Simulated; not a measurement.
## BaZn (Pm-3m): heat capacity C_V against temperature, fitted and tested on a withheld row

System: BaZn (Pm-3m), 1 Ba and 1 Zn in the cell. Cell as run: a = 3.991, b = 3.991, c = 3.991 Å, angles 90.0, 90.0, 90.0°, 2 atoms. From the study “Lattice dynamics of BaZn (Pm-3m)”.

Method: DFT PBEsol, scalar-relativistic, plane waves, PAW; PAW set soft_1. Settings shared by all rows: cutoff 420 eV, 12×12×12 k-mesh, 4×4×4 q-mesh, Methfessel-Paxton occupations, smearing width 0.2 eV, PAW set soft 1. The program's warnings: eigensolver not converged. Spin-orbit coupling is left out, which can matter for the heavy elements here. A phonon run warned that its eigensolver left some bands unconverged in a pass. These are harmonic frequencies at zero temperature: anharmonic shifts, linewidths and thermal expansion are left out.

Harmonic thermodynamic functions per atom, from the density of states. Interpolated from a 4×4×4 q mesh.

The table, with one value held back:

```csv
temperature (K),heat capacity C_V (J/mol-atom/K)
0,0.00
50,17.59
100,22.72
200,?
300,24.68
400,24.79
500,24.84
600,24.87
700,24.89
800,24.90
900,24.91
1000,24.92
```

Q: Fit the rows given and predict the heat capacity C_V at temperature = 200 K.

**Law.** At high temperature the harmonic heat capacity approaches 3R as C_V = 3R (1 − Θ²/20T² + b/T⁴), a parabola in 1/T², with Θ the second-moment Debye temperature. Only rows above 0.85 × 3R are used. In symbols, C_V = c0 + c1 w + c2 w², w = 10⁴/T², with heat capacity C_V in J/mol-atom/K.

**Fit.** Least squares on 9 rows gives c0 = 24.9381, c1 = -2.3606 and c2 = 0.1425.

```csv
temperature (K),w,computed,fit,computed − fit
100,1,22.72,22.720,0.000
300,0.11111,24.68,24.678,0.002
400,0.0625,24.79,24.791,-0.001
500,0.04,24.84,24.844,-0.004
600,0.027778,24.87,24.873,-0.003
700,0.020408,24.89,24.890,0.000
800,0.015625,24.90,24.901,-0.001
900,0.012346,24.91,24.909,0.001
1000,0.01,24.92,24.915,0.005
```

The intercept, 24.94, stands against 3R = 24.94 J/(mol K). From the linear term, Θ = √(−20 × 10⁴ c1 / c0) = 138 K.

**Prediction.** At temperature = 200 K, w = 0.25, so the law predicts 24.357 J/mol-atom/K. The computed value is 24.36 J/mol-atom/K, within one unit of its last digit of the prediction. The row lies between fitted rows, so this is an interpolation. The miss is of the size of the rounding of the printed values.

The run (DFPT phonons, PBEsol, BaZn, 2 atoms, k-mesh 12×12×12, cutoff 420 eV, q-mesh 4×4×4) took 7.6 min on 4 threads of Arm Neoverse V2, shared host.

[Logs are printed without paths, hosts, clocks, repeated set-up lines and the standing remarks that a program may print on its own settings, such as how far it seeks lower states.]

[Hosts, paths, dates, database ids (printed as entryN), source tags and the programs' standing remarks are cut or masked in the printed files.]
